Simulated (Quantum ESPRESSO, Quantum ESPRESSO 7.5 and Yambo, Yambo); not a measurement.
# Excitons of MoSe2 (P6_3/mmc) on ever denser meshes

Aim: follow the lowest exciton of MoSe2 (P6_3/mmc) as the mesh is refined.

Method: PBE and many-body steps on it, plane waves, in Quantum ESPRESSO 7.5 and Yambo 5.3.0.

The database entry behind the starting cell has ideal inner coordinates that were not refined, so it need not match the best structure at ambient conditions.

## Step 1: The starting structure

Symmetry: P6_3/mmc, No. 194, hexagonal system. Conventional cell: a = 3.288 Å, b = 3.288 Å, c = 12.900 Å, α = 90.00°, β = 90.00°, γ = 120.00°. Nearest to Mo lie 6 Se at 2.53 Å. Nearest to Se lie 3 Mo at 2.53 Å. Farther neighbours and most contacts between anions are not listed.

Geometry: measured (diffraction); atoms relaxed with PBE. The runs that relaxed it are not among those shown.

## Step 2: Empty states on the mesh, 3×3×1 mesh, 158 bands

This step: Quantum ESPRESSO 7.5; DFT, PBE, plane waves, norm-conserving pseudopotentials.

The sums over transitions need many empty states on a uniform mesh; this step solves for them.

Input file pw.in:

```
&control
  calculation = 'nscf'
  prefix = 'x'
  outdir = 'o'
  pseudo_dir = 'pseudo'
/
&system
  ibrav = 0
  nat = 6
  ntyp = 2
  ecutwfc = 104.0
  nbnd = 158
  force_symmorphic = .true.
/
&electrons
  conv_thr = 1e-9
  electron_maxstep = 80
  diago_full_acc = .true.
  diago_thr_init = 5e-6
/
ATOMIC_SPECIES
  Mo 95.95 Mo.upf
  Se 78.971 Se.upf
CELL_PARAMETERS angstrom
  3.2880000000 0.0000000000 0.0000000000
  -1.6440000000 2.8474915276 0.0000000000
  0.0000000000 0.0000000000 12.9000000000
ATOMIC_POSITIONS crystal
  Mo 0.3333333333 0.6666666667 0.2500000000
  Mo 0.6666666667 0.3333333333 0.7500000000
  Se 0.3333333333 0.6666666667 0.6202353616
  Se 0.6666666667 0.3333333333 0.1202353616
  Se 0.3333333333 0.6666666667 0.8797646383
  Se 0.6666666667 0.3333333333 0.3797646384
K_POINTS automatic
  3 3 1 0 0 0
```

The run is started by

```console
OMP_NUM_THREADS=1 mpirun -n 8 pw.x -nk 4 -in pw.in > pw.out
```

Log:

```text
Program PWSCF v.7.5 starts

     This program is part of the open-source Quantum ESPRESSO suite
     for quantum simulation of materials; please cite
         "P. Giannozzi et al., J. Phys.:Condens. Matter 21 395502 (2009);
         "P. Giannozzi et al., J. Phys.:Condens. Matter 29 465901 (2017);
         "P. Giannozzi et al., J. Chem. Phys. 152 154105 (2020);
     in publications or presentations arising from this work. More details at

     Atomic positions and unit cell read from directory:
     o/x.save/

     Message from routine setup:
[...]
-134.0470-134.0470-134.0470-134.0470-133.9988-133.9988-133.9988-133.9988
[...]
20.2462  20.8327  23.2978  23.2978  23.3542  24.3330  24.3330  24.8719
     [... 8 further rows ...]
    49.5867  49.7268  50.3399  50.3399  51.2833  51.2833  51.5557  51.5557
    51.7128  51.8626  51.8627  52.9155  53.7431  53.9632

     highest occupied, lowest unoccupied level (ev):    13.5667   14.7506

     XML data file, pseudopotentials, collected wavefunctions

=------------------------------------------------------------------------------=
   JOB DONE.
=------------------------------------------------------------------------------=
```

It took 18 s on 8 MPI ranks of Arm Neoverse V2, shared host; peak memory 1.1 GiB; 2 min of CPU time.

Numbers from this step:

* gap: 1.184 eV
* k of the valence top: 0, 0, 0
* k of the conduction bottom: 0.3333, 0.3333, 0
* least direct gap: 1.442 eV
* k points computed: 3
* lowest point of the top converged band, above the valence top: 40.40 eV

On this mesh the gap is 1.184 eV.

The density comes from a self-consistent run that is not shown.

## Step 3: Conversion and set-up

This step: Yambo 5.3.0; conversion and set-up on PBE, plane waves, norm-conserving pseudopotentials.

The states are converted to the many-body program's format and the q mesh is built.

The run is started by

```console
(cd o/x.save; p2y > p2y.log; mv SAVE ../..); yambo > setup.log
```

Log:

```text
 Yambo, version 5.3.0

 [02] CORE Variables Setup
 =========================

  [02.01] Unit cells
  ==================

  Cell kind             :  HCP
  Atoms in the cell     :  Mo  Se
  number of Mo atoms    :  2
  number of Se atoms    :   4

  List of atomic masses
  Mass of Mo    :  95.95000
  Mass of Se    :  78.97100

  List of atomic coordinates    : [cc]
  Mo1       : -0.31067E-09   3.5873       6.0944      order 1
  Mo2       :   3.10671   1.79366  18.28310  order 2
  Se1       : -0.31067E-09   3.5873       15.120      order 3
[...]
0.000000  0.000000  0.000000  0.000000  0.000000  0.000000  0.000000  0.000000

 [03] Transferred momenta grid and indexing
 ==========================================

 IBZ Q-points                                      :  3
 BZ  Q-points                                      :   9

 K/Q-points units:
 rlu = crystal or reduced units; cc = cartesian coordinates; iku = interal k-units

 Q [1]          [rlu]:  0.000000  0.000000  0.000000
 Q [2]          [rlu]: -0.83903E-17  0.33333       0.0000
 Q [3]          [rlu]:  0.333333  0.333333  0.000000

  [03.01] X indexes
  =================

   [03.01.01] Sigma indexes
   ========================

 [06] Game Over & Game summary
```

## Step 4: Screening and self-energy, 3×3×1 mesh, 158 bands, screening to 95.2 eV

Now the one-shot GW correction: screening in the RPA, then the self-energy of the levels asked for.

This step: G0W0 on PBE, plane waves, norm-conserving pseudopotentials.

Input file gw1.in:

```
HF_and_locXC
gw0
dyson
ppa
em1d
rim_cut
RandQpts= 1000000
RandGvec= 1 RL
EXXRLvcs= 104 Ry
VXCRLvcs= 416 Ry
Chimod= "HARTREE"
% BndsRnXp
 1 | 158 |
%
NGsBlkXp= 7 Ry
% LongDrXp
 1 | 1 | 1 |
%
% GbndRnge
 1 | 158 |
%
DysSolver= "n"
ExtendOut
PPAPntXp= 27.21138 eV
% QPkrange
 1 | 1 | 61 | 64 |
 3 | 3 | 61 | 64 |
%
```

The run is started by

```console
OMP_NUM_THREADS=2 mpirun -n 4 yambo -F gw1.in -J gw1 -C gw1 > gw1.log
```

Log:

```text
 Yambo, version 5.3.0

 [02] CORE Variables Setup
 =========================

  [... cell, symmetries and grids as in the set-up ...]

  [02.05] Energies & Occupations
  ==============================

  [X] === General ===
  [X] Electronic Temperature                        :  0.000000  0.000000 [eV K]
  [X] Bosonic    Temperature                        :  0.000000  0.000000 [eV K]
  [X] Finite Temperature mode                       : no
  [X] El. density                                   :  0.10267E+25 [cm-3]
[...]
QP @ state[ 1 ] b range                          :   61   64
   QP @ state[ 2 ] K range                          :  3  3
   QP @ state[ 2 ] b range                          :   61   64
   GF energies kind                                 : Perdew, Burke & Ernzerhof(X)+Perdew, Burke & Ernzerhof(C)
   GF WF`s kind                                     : Perdew, Burke & Ernzerhof(X)+Perdew, Burke & Ernzerhof(C)
   Xs energies kind                                 : Perdew, Burke & Ernzerhof(X)+Perdew, Burke & Ernzerhof(C)
   Xs WF`s kind                                     : Perdew, Burke & Ernzerhof(X)+Perdew, Burke & Ernzerhof(C)

 [11] Game Over & Game summary
```

Numbers from this step:

| Quantity | Value |
| --- | --- |
| G0W0 gap on the points computed | 1.734 eV |
| starting gap on the mesh | 1.184 eV |
| k of the valence top | 0, 0, 0 |
| k of the conduction bottom | 0.3333, 0.3333, 0 |
| least direct G0W0 gap on the computed points | 1.990 eV |

The gap on the mesh goes from 1.18 eV to 1.73 eV, a correction of +0.55 eV.

The gap opens by 0.550 eV; the next steps shift the empty bands rigidly by 0.548 eV. The exciton steps add spin-orbit coupling, which this shift does not hold.

## Step 5: Empty states on the mesh, 3×3×1 mesh, 180 bands

This step: Quantum ESPRESSO 7.5; DFT, PBE with spin-orbit coupling, plane waves, norm-conserving pseudopotentials.

Changes to pw.in since step 2:

```diff
@@ -11,4 +11,6 @@
   ecutwfc = 104.0
-  nbnd = 158
+  nbnd = 180
   force_symmorphic = .true.
+  noncolin = .true.
+  lspinorb = .true.
 /
```

The run is started by

```console
OMP_NUM_THREADS=1 mpirun -n 8 pw.x -nk 4 -in pw.in > pw.out
```

Log:

```text
[banner, memory and clock lines left out]
Program PWSCF v.7.5 starts

     Atomic positions and unit cell read from directory:
     o/x.save/

     Message from routine setup:
     using ibrav=0 with symmetry is DISCOURAGED, use correct ibrav instead

     Message from routine divide_et_impera:
     suboptimal parallelization: some nodes have no k-points

     bravais-lattice index     =            0
     lattice parameter (alat)  =       6.2134  a.u.
     unit-cell volume          =     815.0431 (a.u.)^3
     number of atoms/cell      =            6
[...]
28.9529  28.9529  29.0961  29.0962

          k = 0.3333 0.5774 0.0000 ( 14634 PWs)   bands (ev):

[...]
-132.0781-132.0781-132.0781-132.0781-132.0781-132.0781-132.0781-132.0781
  -132.0461-132.0461-132.0461-132.0461-132.0460-132.0460-132.0460-132.0460
[...]
-33.7982 -33.7982 -33.7974 -33.7974 -23.4182 -23.4182 -23.4005 -23.4005
     [... 11 further rows ...]
    26.9191  26.9192  27.0231  27.0231  27.2471  27.2471  28.2646  28.2646
    29.1356  29.1356  29.9016  29.9017

     highest occupied, lowest unoccupied level (ev):    13.5878   14.7466

     XML data file, pseudopotentials, collected wavefunctions
```

It took 33 s on 8 MPI ranks; peak memory 2 GiB.

Numbers from this step:

| Property | Result |
| --- | --- |
| gap | 1.159 eV |
| k of the valence top | 0, 0, 0 |
| k of the conduction bottom | 0.3333, 0.3333, 0 |
| least direct gap | 1.394 eV |
| k points computed | 3 |
| lowest point of the top converged band, above the valence top | 15.39 eV |

On this mesh the gap is 1.159 eV.

The density comes from a self-consistent run that is not shown, made with spin-orbit coupling and fully relativistic files.

## Step 6: Conversion and set-up

This step: Yambo 5.3.0; conversion and set-up on PBE with spin-orbit coupling, plane waves, norm-conserving pseudopotentials.

The run is started by

```console
(cd o/x.save; p2y > p2y.log; mv SAVE ../..); yambo > setup.log
```

Log:

```text
 Yambo, version 5.3.0

 [02] CORE Variables Setup
 =========================

  [02.01] Unit cells
  ==================

  Cell kind             :  HCP
  Atoms in the cell     :  Mo  Se
  number of Mo atoms    :  2
  number of Se atoms    :   4

  List of atomic masses
  Mass of Mo    :  95.95000
  Mass of Se    :  78.97100

  List of atomic coordinates    : [cc]
  Mo1       : -0.31067E-09   3.5873       6.0944      order 1
  Mo2       :   3.10671   1.79366  18.28310  order 2
  Se1       : -0.31067E-09   3.5873       15.120      order 3
[...]
0.000000  0.000000  0.000000  0.000000

 [03] Transferred momenta grid and indexing
 ==========================================

 IBZ Q-points                                      :  3
 BZ  Q-points                                      :   9

 K/Q-points units:
 rlu = crystal or reduced units; cc = cartesian coordinates; iku = interal k-units

 Q [1]          [rlu]:  0.000000  0.000000  0.000000
 Q [2]          [rlu]: -0.83903E-17  0.33333       0.0000
 Q [3]          [rlu]:  0.333333  0.333333  0.000000

  [03.01] X indexes
  =================

   [03.01.01] Sigma indexes
   ========================

 [06] Game Over & Game summary
```

[end of part 1 of 3]

[Paths, hosts, dates, memory and timing lines, banners, echoed tables and standing remarks are left out of the program output.]

[Logs are printed without paths, hosts, clocks, repeated set-up lines and the standing remarks that a program may print on its own settings, such as how far it seeks lower states.]

[Runs of the session that timed out or met a known fault of the program may be left out.]

[Hosts, paths, dates, database ids (printed as entryN), source tags and the programs' standing remarks are cut or masked in the printed files.]
